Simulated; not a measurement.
# Electron–phonon scattering in YbAl3 (Pm-3m)

The plan: relax YbAl3 (Pm-3m), check its phonons, and, if the lattice is stable, compute its Eliashberg function and ρ(T).

Main program and level: unnamed code; DFT PBEsol, scalar-relativistic, plane waves, PAW.

**What experiment says.**

“Phonons, Q-dependent Kondo spin fluctuations, and 4itf/phonon resonance in YbAl3” (2020, arxiv:2007.01373) quotes from earlier work for YbAl3 (quoted from earlier work): Sommerfeld coefficient γ (electronic specific heat coefficient, order of magnitude) 40 mJ/(mol K²).

### 1. The starting structure

The structure is cubic, space group Pm-3m (No. 221). The conventional cell has a = 4.292 Å, b = 4.292 Å, c = 4.292 Å, α = 90.00°, β = 90.00°, γ = 90.00°. Nearest to Yb lie 12 Al at 3.03 Å. Nearest to Al lie 4 Yb at 3.03 Å and 8 Al at 3.03 Å. Farther neighbours are not listed.

### 2. Relaxing cell and atoms

Lattice constant and positions set the bands and the force constants, so the cell is relaxed first.

File input.yaml:

```yaml
crystal:
  lattice:
    - [4.2921, 0.0, 0.0]
    - [0.0, 4.2921, 0.0]
    - [0.0, 0.0, 4.2921]
  atoms:
    - { symbol: Yb, position: [0.0, 0.0, 0.0] }
    - { symbol: Al, position: [0.0, 0.5, 0.5] }
    - { symbol: Al, position: [0.5, 0.5, 0.0] }
    - { symbol: Al, position: [0.5, 0.0, 0.5] }
kpoints:
  mp_grid: { grid: [8, 8, 8] }
hamiltonian:
  xc: pbesol
scf:
  occupations: { method: gaussian, width: 0.1 }
output:
  forces: true
  stress: true
  eigenvalues: true
  write_density: true
  write_potential: true
  elf: true
  volumetric_format: npy
relax:
  adjacent_minimum: "off"
  f_tol: 0.005
  max_steps: 80
  cell: { stress_tol: 0.05 }
```

On the command line:

```console
dft run input.yaml --threads 4 --pin off --max-ram 10240MiB --backend cpu --events-out ev --progress --plain --runs-dir out
```

Numbers of over 12 decimals in the logs are rounded to 6 here.

Log:

```text
Engine: dft, aarch64-unknown-linux-gnu
Pseudopotentials: kind: paw
Pseudopotential: Yb, paw, valence charge 24, recommended cutoff 420 eV (normal), Yb.paw
Pseudopotential: Al, paw, valence charge 3, recommended cutoff 420 eV (normal), Al.paw
Functional definition: PBEsol
  exchange = pbesol_x
  correlation = pbesol_c
Crystal: 4 atoms, lattice volume = 79.070 Å³
Basis set: ecut = 420 eV, 1551 PW (Γ), exchange–correlation on 60×60×60 points (8 copies of the dense FFT grid, shifted against one another)
Bands: 21, of which v1, the nominal top of the filled ones, is band 17 counted from 1 (16 counted from 0)
Symmetry: 48 space group operations
Space group: Pm-3m (ITA 221), of the structure as read, at distance tolerance 4.3e-5 Å
k-points: 35 of 512
Non-local potential: Yb, projectors of the file, l = 0: 3, l = 1: 2, l = 2: 2, l = 3: 3
Non-local potential: Al, projectors of the file, l = 0: 2, l = 1: 2, l = 2: 1
PAW form: soft (Blöchl's): semilocal exchange-correlation on the pseudo side does not see the compensation charge
PAW frozen core: Yb, regenerated for the run's functional, and the local potential with it (the file was generated under x = pbe(κ = 0.804, μ = 0.219515), c = pbe(β = 0.066725))
PAW frozen core: Al, regenerated for the run's functional, and the local potential with it (the file was generated under x = pbe(κ = 0.804, μ = 0.219515), c = pbe(β = 0.066725))
PAW one-centre angular grid: Yb, 590 points (default); XC on 64 Gauss nodes
PAW one-centre angular grid: Al, 110 points (default); XC on 64 Gauss nodes
Initial density: superposition of atomic densities (neutral atoms: chi_scale 0, normalization atom), corrected by the library's trained network
Initial wavefunctions: pseudopotential atomic-orbital guess
Functional: x = pbesol(κ = 0.804, μ = 0.123457), c = pbesol(β = 0.046)
SCF iter   1: F=—  HF=-15251.565741 eV  |F-HF|=—  |Δ(HF+E_count)|=         —  Δρ=1.12e-2  dr2=1.16e-1  ethr=1.77e-3  ⟨swp⟩=6.5  Hψ=4024  notcnv=0
preconditioner: auto → Kerker (q_TF=auto, 2.359 Å⁻¹)  [metal: Δε(μ)=0.043 eV  Ē_g=4.260 eV  σ=0.100 eV  W_gap=0.24  n_scr=18 (ndim 8)  ℏωp=20.9 eV  f_vac=0.000  D(μ)=1.81/eV (n_scr^D=6)]
SCF iter   2: F=—  HF=-15251.558725 eV  |F-HF|=—  |Δ(HF+E_count)|=   7.02e-3  Δρ=4.13e-3  dr2=2.14e-2  ethr=3.50e-4  ⟨swp⟩=1.6  Hψ=1051  notcnv=0
SCF iter   3: F=—  HF=-15251.556137 eV  |F-HF|=—  |Δ(HF+E_count)|=   2.59e-3  Δρ=1.60e-3  dr2=4.05e-3  ethr=6.49e-5  ⟨swp⟩=1.5  Hψ=909  notcnv=0
SCF iter   4: F=—  HF=-15251.555670 eV  |F-HF|=—  |Δ(HF+E_count)|=   4.67e-4  Δρ=3.56e-4  dr2=1.76e-4  ethr=1.23e-5  ⟨swp⟩=1.7  Hψ=858  notcnv=0
SCF iter   5: F=—  HF=-15251.555661 eV  |F-HF|=—  |Δ(HF+E_count)|=   9.75e-6  Δρ=1.22e-4  dr2=7.71e-6  ethr=5.33e-7  ⟨swp⟩=2.2  Hψ=1267  notcnv=0
SCF iter   6: F=—  HF=-15251.555698 eV  |F-HF|=—  |Δ(HF+E_count)|=   3.72e-5  Δρ=5.69e-5  dr2=2.41e-6  ethr=2.33e-8  ⟨swp⟩=2.2  Hψ=1249  notcnv=0
SCF iter   7: F=—  HF=-15251.555697 eV  |F-HF|=—  |Δ(HF+E_count)|=   1.02e-6  Δρ=7.14e-6  dr2=4.36e-8  ethr=3.03e-10  ⟨swp⟩=10.4  Hψ=6451  notcnv=0
SCF iter   8: F=-15251.555697 eV  HF=-15251.555697 eV  |F-HF|=4.69e-9  |Δ(HF+E_count)|=   7.62e-8  Δρ=1.11e-6  dr2=8.66e-10  ethr=1.32e-10  ⟨swp⟩=9.1  Hψ=5190  notcnv=0
SCF 1 converged in 8 iterations: F = -15251.555697 eV  dr2 = 8.66e-10
  greatest PAW one-centre occupation: 0.997 electrons in one spin orbital (limit 2), on the Yb atom at site 0 (counted from 0), in its partial waves of l = 0
relax step   1: F+E_penalty+E_count = -15251.55569665 eV  Δ(F+E_penalty+E_count) = +0.000e0 eV  max|allowed force component| = 6.327e-31 eV/Å  Δτ_max = 0.0000 Å  P = -5.131 GPa  Ω = 79.070 Å³  (8 SCF iters, dr2 threshold 1.00e-7 eV, accepted)
Crystal: 4 atoms, lattice volume = 70.066 Å³
Basis set: ecut = 420 eV, 1357 PW (Γ), exchange–correlation on 60×60×60 points (8 copies of the dense FFT grid, shifted against one another)
Initial density: handed on by an earlier stage of this run
Initial wavefunctions: those handed on with the density
SCF iter   1: F=—  HF=-15251.770941 eV  |F-HF|=—  |Δ(HF+E_count)|=         —  Δρ=6.37e-2  dr2=2.46e0  ethr=3.10e-3  ⟨swp⟩=6.8  Hψ=3942  notcnv=0
preconditioner: auto → Kerker (q_TF=auto, 2.407 Å⁻¹)  [metal: Δε(μ)=0.029 eV  Ē_g=8.489 eV  σ=0.100 eV  W_gap=0.16  n_scr=18 (ndim 8)  ℏωp=24.7 eV  f_vac=0.000  D(μ)=5.22/eV (n_scr^D=56)]
SCF iter   2: F=—  HF=-15251.667065 eV  |F-HF|=—  |Δ(HF+E_count)|=   1.04e-1  Δρ=2.82e-2  dr2=5.08e-1  ethr=3.10e-3  ⟨swp⟩=1.7  Hψ=1063  notcnv=0
SCF iter   3: F=—  HF=-15251.636510 eV  |F-HF|=—  |Δ(HF+E_count)|=   3.06e-2  Δρ=9.48e-3  dr2=6.56e-2  ethr=1.54e-3  ⟨swp⟩=1.2  Hψ=736  notcnv=0
SCF iter   4: F=—  HF=-15251.632858 eV  |F-HF|=—  |Δ(HF+E_count)|=   3.65e-3  Δρ=2.53e-3  dr2=5.75e-3  ethr=1.99e-4  ⟨swp⟩=1.1  Hψ=734  notcnv=0  defer=2
SCF iter   5: F=—  HF=-15251.632441 eV  |F-HF|=—  |Δ(HF+E_count)|=   4.17e-4  Δρ=4.80e-4  dr2=2.11e-4  ethr=1.74e-5  ⟨swp⟩=1.2  Hψ=774  notcnv=0  defer=2
SCF iter   6: F=—  HF=-15251.632381 eV  |F-HF|=—  |Δ(HF+E_count)|=   6.09e-5  Δρ=2.64e-4  dr2=5.36e-5  ethr=6.38e-7  ⟨swp⟩=2.0  Hψ=1283  notcnv=0  defer=5
SCF iter   7: F=—  HF=-15251.632458 eV  |F-HF|=—  |Δ(HF+E_count)|=   7.76e-5  Δρ=1.06e-4  dr2=5.88e-6  ethr=1.62e-7  ⟨swp⟩=1.7  Hψ=901  notcnv=0  defer=5
SCF iter   8: F=—  HF=-15251.632452 eV  |F-HF|=—  |Δ(HF+E_count)|=   5.97e-6  Δρ=5.12e-5  dr2=2.06e-6  ethr=1.78e-8  ⟨swp⟩=2.1  Hψ=1273  notcnv=0  defer=6
SCF iter   9: F=-15251.632452 eV  HF=-15251.632452 eV  |F-HF|=1.82e-7  |Δ(HF+E_count)|=   2.40e-7  Δρ=7.74e-6  dr2=3.29e-8  ethr=1.21e-9  ⟨swp⟩=8.9  Hψ=5813  notcnv=0
SCF 2 converged in 9 iterations: F = -15251.632452 eV  dr2 = 3.29e-8
relax step   2: F+E_penalty+E_count = -15251.63245178 eV  Δ(F+E_penalty+E_count) = -7.676e-2 eV  max|allowed force component| = 2.732e-31 eV/Å  Δτ_max = 0.0000 Å  P = +3.401 GPa  Ω = 70.066 Å³  energy of the carried Pulay correction = +2.209e-3 eV  (9 SCF iters, dr2 threshold 4.00e-7 eV, accepted)
Crystal: 4 atoms, lattice volume = 73.397 Å³
Basis set: ecut = 420 eV, 1365 PW (Γ), exchange–correlation on 60×60×60 points (8 copies of the dense FFT grid, shifted against one another)
iter 1 solved again at ethr=6.18e-4 eV; its pass at ethr=3.10e-3 eV (dr2=2.04e-1 eV) is discarded
SCF iter   1: F=—  HF=-15251.681223 eV  |F-HF|=—  |Δ(HF+E_count)|=         —  Δρ=1.81e-2  dr2=2.05e-1  ethr=6.18e-4  ⟨swp⟩=1.0  Hψ=4834  notcnv=0
preconditioner: auto → Kerker (q_TF=auto, 2.388 Å⁻¹)  [metal: Δε(μ)=0.048 eV  Ē_g=8.664 eV  σ=0.100 eV  W_gap=0.26  n_scr=18 (ndim 8)  ℏωp=24.1 eV  f_vac=0.000  D(μ)=1.68/eV (n_scr^D=6)]
SCF iter   2: F=—  HF=-15251.663279 eV  |F-HF|=—  |Δ(HF+E_count)|=   1.79e-2  Δρ=5.02e-3  dr2=1.66e-2  ethr=6.18e-4  ⟨swp⟩=1.6  Hψ=788  notcnv=0
SCF iter   3: F=—  HF=-15251.661063 eV  |F-HF|=—  |Δ(HF+E_count)|=   2.22e-3  Δρ=1.01e-3  dr2=9.11e-4  ethr=5.03e-5  ⟨swp⟩=1.7  Hψ=852  notcnv=0
SCF iter   4: F=—  HF=-15251.660922 eV  |F-HF|=—  |Δ(HF+E_count)|=   1.40e-4  Δρ=3.86e-4  dr2=1.06e-4  ethr=2.76e-6  ⟨swp⟩=2.1  Hψ=1160  notcnv=0
SCF iter   5: F=—  HF=-15251.661041 eV  |F-HF|=—  |Δ(HF+E_count)|=   1.18e-4  Δρ=1.23e-4  dr2=1.25e-5  ethr=3.21e-7  ⟨swp⟩=2.0  Hψ=1308  notcnv=0
SCF iter   6: F=—  HF=-15251.661036 eV  |F-HF|=—  |Δ(HF+E_count)|=   4.96e-6  Δρ=1.56e-4  dr2=1.67e-5  ethr=3.78e-8  ⟨swp⟩=2.2  Hψ=1291  notcnv=0
SCF iter   7: F=—  HF=-15251.661034 eV  |F-HF|=—  |Δ(HF+E_count)|=   1.76e-6  Δρ=5.82e-5  dr2=2.15e-6  ethr=3.78e-8  ⟨swp⟩=1.0  Hψ=743  notcnv=0
SCF iter   8: F=—  HF=-15251.661034 eV  |F-HF|=—  |Δ(HF+E_count)|=   3.90e-7  Δρ=2.95e-6  dr2=8.04e-9  ethr=1.21e-9  ⟨swp⟩=10.3  Hψ=5841  notcnv=0
SCF iter   9: F=-15251.661033 eV  HF=-15251.661033 eV  |F-HF|=4.25e-9  |Δ(HF+E_count)|=   6.45e-8  Δρ=1.01e-6  dr2=6.82e-10  ethr=2.44e-11  ⟨swp⟩=9.7  Hψ=5427  notcnv=0
SCF 3 converged in 9 iterations: F = -15251.661033 eV  dr2 = 6.82e-10
relax step   3: F+E_penalty+E_count = -15251.66103349 eV  Δ(F+E_penalty+E_count) = -2.858e-2 eV  max|allowed force component| = 3.780e-31 eV/Å  Δτ_max = 0.0000 Å  P = -0.418 GPa  Ω = 73.397 Å³  energy of the carried Pulay correction = +1.361e-3 eV  (9 SCF iters, dr2 threshold 4.00e-7 eV, accepted)
[...]
relax step   4: F+E_penalty+E_count = -15251.66166277 eV  Δ(F+E_penalty+E_count) = -6.293e-4 eV  max|allowed force component| = 2.999e-31 eV/Å  Δτ_max = 0.0000 Å  P = -0.015 GPa  Ω = 73.006 Å³  energy of the carried Pulay correction = +1.459e-3 eV  (6 SCF iters, dr2 threshold 4.00e-7 eV, accepted)
Initial wavefunctions: pseudopotential atomic-orbital guess (no wavefunctions were taken with the density)
iter 1 solved again at ethr=2.75e-7 eV; its pass at ethr=3.10e-3 eV (dr2=9.09e-5 eV) is discarded
SCF iter   1: F=—  HF=-15251.660542 eV  |F-HF|=—  |Δ(HF+E_count)|=         —  Δρ=3.95e-5  dr2=1.59e-7  ethr=2.75e-7  ⟨swp⟩=3.5  Hψ=6189  notcnv=0
preconditioner: auto → Kerker (q_TF=auto, 2.390 Å⁻¹)  [metal: Δε(μ)=0.068 eV  Ē_g=8.580 eV  σ=0.100 eV  W_gap=0.37  n_scr=18 (ndim 8)  ℏωp=24.2 eV  f_vac=0.000  D(μ)=2.00/eV (n_scr^D=18)]
SCF iter   2: F=—  HF=-15251.660626 eV  |F-HF|=—  |Δ(HF+E_count)|=   8.45e-5  Δρ=3.30e-5  dr2=4.40e-7  ethr=4.80e-10  ⟨swp⟩=3.1  Hψ=1653  notcnv=0
SCF iter   3: F=—  HF=-15251.660626 eV  |F-HF|=—  |Δ(HF+E_count)|=   1.37e-7  Δρ=1.12e-5  dr2=9.18e-8  ethr=4.80e-10  ⟨swp⟩=2.0  Hψ=1312  notcnv=0
SCF iter   4: F=—  HF=-15251.660626 eV  |F-HF|=—  |Δ(HF+E_count)|=   1.60e-8  Δρ=3.01e-6  dr2=6.60e-9  ethr=2.78e-10  ⟨swp⟩=2.0  Hψ=979  notcnv=0
iter 5 did not close the SCF: its close was put off for the readings that it lacked (scf_convergence_deferred on its scf_iter line)
SCF iter   5: F=-15251.660626 eV  HF=-15251.660626 eV  |F-HF|=6.18e-11  |Δ(HF+E_count)|=   1.35e-9  Δρ=4.82e-7  dr2=3.96e-11  ethr=2.00e-11  ⟨swp⟩=2.5  Hψ=1302  notcnv=0
SCF iter   6: F=-15251.660626 eV  HF=-15251.660626 eV  |F-HF|=0.00e0  |Δ(HF+E_count)|=  5.82e-11  Δρ=1.10e-7  dr2=6.44e-12  ethr=1.00e-12  ⟨swp⟩=6.1  Hψ=4393  notcnv=0
SCF 5 converged in 6 iterations: F = -15251.660626 eV  dr2 = 6.44e-12
relax step   5: F+E_penalty+E_count = -15251.66062614 eV  Δ(F+E_penalty+E_count) = +1.037e-3 eV  max|allowed force component| = 1.869e-31 eV/Å  Δτ_max = 0.0000 Å  P = -0.037 GPa  Ω = 73.006 Å³  stress off target by 3.74e-2 GPa  SCF on the basis re-selected at this cell (its energy is not comparable with the rows above)  (6 SCF iters)
basis re-selected at this cell: Δ(F+E_penalty+E_count) = +1.037e-3 eV, ΔP = -0.023 GPa vs the last step (what re-selecting the basis moved, of the pressure what is left beyond the Pulay correction that the steps carried, after the strain that the cell walked since its last selection, with what the two solves' SCF thresholds leave and, on support functions, any second-order correction that the steps lacked; it is no m [...]
SCF converged after 6 iterations
Free energy (F): -15251.660626 eV
Harris-Foulkes:  -15251.660626 eV  (|F-HF|=0.00e0)
Internal energy: -15251.650642 eV  (E = F + TS)
E sigma→0 (E₀):  -15251.655634 eV
Entropy (-TS):   -0.009984 eV (-2.496 meV/atom)
Fermi energy:    10.246314 eV
--- Per-component energies (eV) ---
  E_band       = 50.576617
  E_kinetic    = 436.632095
  E_local      = -7113.258165  (includes V_loc(G=0)·N_el)
  E_nonlocal   = 565.324405
  E_hartree    = 3169.758329
  E_xc         = -285.905774
  E_vxc        = -297.684864  (∫ρ·V_xc dr)
  E_paw        = -8590.388564  (= ΣΔE_a)
  E_vpaw       = 120.046271  (= ΣTr[D̂ρ^β])
  E_aug_tail   = -0.000005  (compensation charges beyond the density's cutoff)
  E_ewald      = -3434.999572
  E_core_change = 1.186611  (= ΣΔE_core)
  E_smearing   = -0.009984  (= −TS)
  E_closure    = -0.000000  (closes the sum)
  Σ components = -15251.660626   (vs F -15251.660626, Δ=0.00e0)
--- Forces (eV/Å), atoms counted from 1 ---
  atom   1  Yb    -0.00000000    -0.00000000     0.00000000
  atom   2  Al     0.00000000    -0.00000000    -0.00000000
  atom   3  Al    -0.00000000     0.00000000     0.00000000
  atom   4  Al    -0.00000000     0.00000000     0.00000000
  max |Σ_I F_I| component: 3.70e-31 eV/Å
--- Stress (GPa, compression-positive) ---
       -0.037434       0.000000       0.000000
        0.000000      -0.037434       0.000000
        0.000000       0.000000      -0.037434
  P = ⅓ Tr σ = -0.0374 GPa (-0.374 kbar)
--- Band table (eV; the first three rows and the last of 35) ---
  k-point 0: bands = [... 13 lower, 9.8294, 10.0787, 10.0787, 10.0787, 11.9096, 13.0150, 13.0150, 13.0150]
  k-point 1: bands = [... 13 lower, 9.8262, 10.0485, 10.0485, 10.1435, 12.5931, 12.7275, 12.7275, 13.0980]
  k-point 2: bands = [... 13 lower, 9.8187, 9.9664, 9.9664, 10.5877, 12.3351, 12.3351, 12.9728, 13.3204]
  k-point 34: bands = [... 13 lower, 9.8253, 9.8628, 9.8628, 9.8628, 9.8983, 11.5608, 15.6250, 15.6250]
--- Relaxed structure (4 steps of the walk, 4 accepted, 1 SCFs on fresh bases) ---
  F+E_penalty+E_count = -15251.66062614 eV   max|allowed force component| = 1.869e-31 eV/Å   (the final SCF, on the basis selected at the relaxed cell)
  cell:  # Å, volume = 73.0059 Å³
    - [4.179452, 0, 0]
    - [0, 4.179452, 0]
    - [0, 0, 4.179452]
  atoms:
    - { symbol: Yb, position: [0, 0, 0] }
    - { symbol: Al, position: [0, 0.5, 0.5] }
    - { symbol: Al, position: [0.5, 0.5, 0] }
    - { symbol: Al, position: [0.5, 0, 0.5] }
```

The job ended after 5.2 s (4 threads of Arm Neoverse V2, shared host; peak memory 0.41 GiB; 19 s of CPU time).

The steps of the relaxation:

```
step  energy less that of the first step (eV)  largest force component (eV/Å)  pressure (GPa)  volume (Å³)
   1                                   0.0000                          0.0000           -5.13        79.07
   2                                  -0.0768                          0.0000            3.40        70.07
   3                                  -0.1053                          0.0000           -0.42        73.40
   4                                  -0.1060                          0.0000           -0.01        73.01
  5*                                  -0.1049                          0.0000           -0.04        73.01
```

Relaxation steps marked * repeat the geometry before them on a plane-wave basis chosen anew for their cell, so energy and pressure can jump there.

The run keeps the 48 symmetry operations that it works with, so distortions that break them were not tested.

```
conventional cell, symmetrised  before  after  change
                         a (Å)   4.292  4.179  -2.6 %
                         b (Å)   4.292  4.179  -2.6 %
                         c (Å)   4.292  4.179  -2.6 %
              volume (Å³/atom)   19.77  18.25  -7.7 %
```

Final coordinates:

```xyz
4
Lattice="4.1795 0.0000 0.0000 0.0000 4.1795 0.0000 0.0000 0.0000 4.1795" Properties=species:S:1:pos:R:3 pbc="T T T"
Yb    0.0000    0.0000    0.0000
Al    0.0000    2.0897    2.0897
Al    2.0897    2.0897    0.0000
Al    2.0897    0.0000    2.0897
```

This step gave:

| Property | Result |
| --- | --- |
| pressure | -0.03743 GPa |
| volume per atom | 18.25 Å³ |
| metallic on mesh | yes |
| gap on the k-mesh | 0 eV |

Valence density in the ac plane at fractional y = 0.000, with atoms of Yb and Al within 0.2 Å of it. It is the smooth field of the valence electrons, not physical close to the nuclei.

Ten steps, logarithmic in the rise over the least value, from '_' (0 e/Å³) to '@' (36 e/Å³), each cell a mean:
```
@@%%++::____________..--**%%
##**--..______________::==**
--::..__________________::--
....______________________..
____________________________
____________________________
____________________________
____________________________
____________________________
____________________________
::::..__________________..::
++==::..______________..--++
%%##==::____________..::**%%
@@%%++::____________..--##@@
```
Columns run along a (4.2 Å), rows up along c (4.2 Å). Atoms in or near the plane, at fractional coordinates: Yb at (0.00, 0.00), Al at (0.50, 0.50).

Electrostatic potential energy in the ac plane at fractional y = 0.000, with atoms of Yb and Al within 0.2 Å of it. With pseudopotentials it is smooth inside the atoms' cores, unlike the true potential.

Ten even steps from '_' (-47 eV) to '@' (13 eV), each cell a mean:
```
____--**@@@@@@@@@@@@%%++::__
..::++##@@@@@@@@@@@@%%##--::
++**##%%@@@@@@@@@@@@@@%%##++
%%%%@@@@@@%%%%%%%%%%@@@@%%%%
@@@@@@@@%%##******##%%@@@@@@
@@@@@@@@##**######**%%@@@@@@
@@@@@@@@##**%%%%##**%%@@@@@@
@@@@@@@@##**%%%%##**%%@@@@@@
@@@@@@@@%%********##%%@@@@@@
%%@@@@@@%%%%######%%@@@@@@@@
****%%%%@@@@@@@@@@@@@@%%##**
::--**%%@@@@@@@@@@@@@@##++--
____--**@@@@@@@@@@@@%%**::__
____::**%%@@@@@@@@@@%%++..__
```
Columns run along a (4.2 Å; values clipped at the 3rd and 97th percentile), rows up along c (4.2 Å). Atoms in or near the plane, at fractional coordinates: Yb at (0.00, 0.00), Al at (0.50, 0.50).

ELF in the ac plane at fractional y = 0.000, with atoms of Yb and Al within 0.2 Å of it. It is the smooth field of the valence electrons, not physical close to the nuclei.

Ten even steps from '0' (0.06) to '9' (0.79), each cell a mean:
```
99840145311599
99620256420389
65212578741135
11014788763101
01256532366421
23576200037743
45786113028865
34686101038754
11357411257521
00136766664200
43113588751124
98511367520268
99830145311599
89940134201699
```
Columns run along a (4.2 Å), rows up along c (4.2 Å). Atoms in or near the plane, at fractional coordinates: Yb at (0.00, 0.00), Al at (0.50, 0.50).

The largest force is now zero by symmetry and the largest stress component 0.037 GPa, small enough for phonons.

(Continued in part 2 of 4.)

[Logs are printed without paths, hosts, clocks, repeated set-up lines and the standing remarks that a program may print on its own settings, such as how far it seeks lower states.]

[Hosts, paths, dates, database ids (printed as entryN), source tags and the programs' standing remarks are cut or masked in the printed files.]
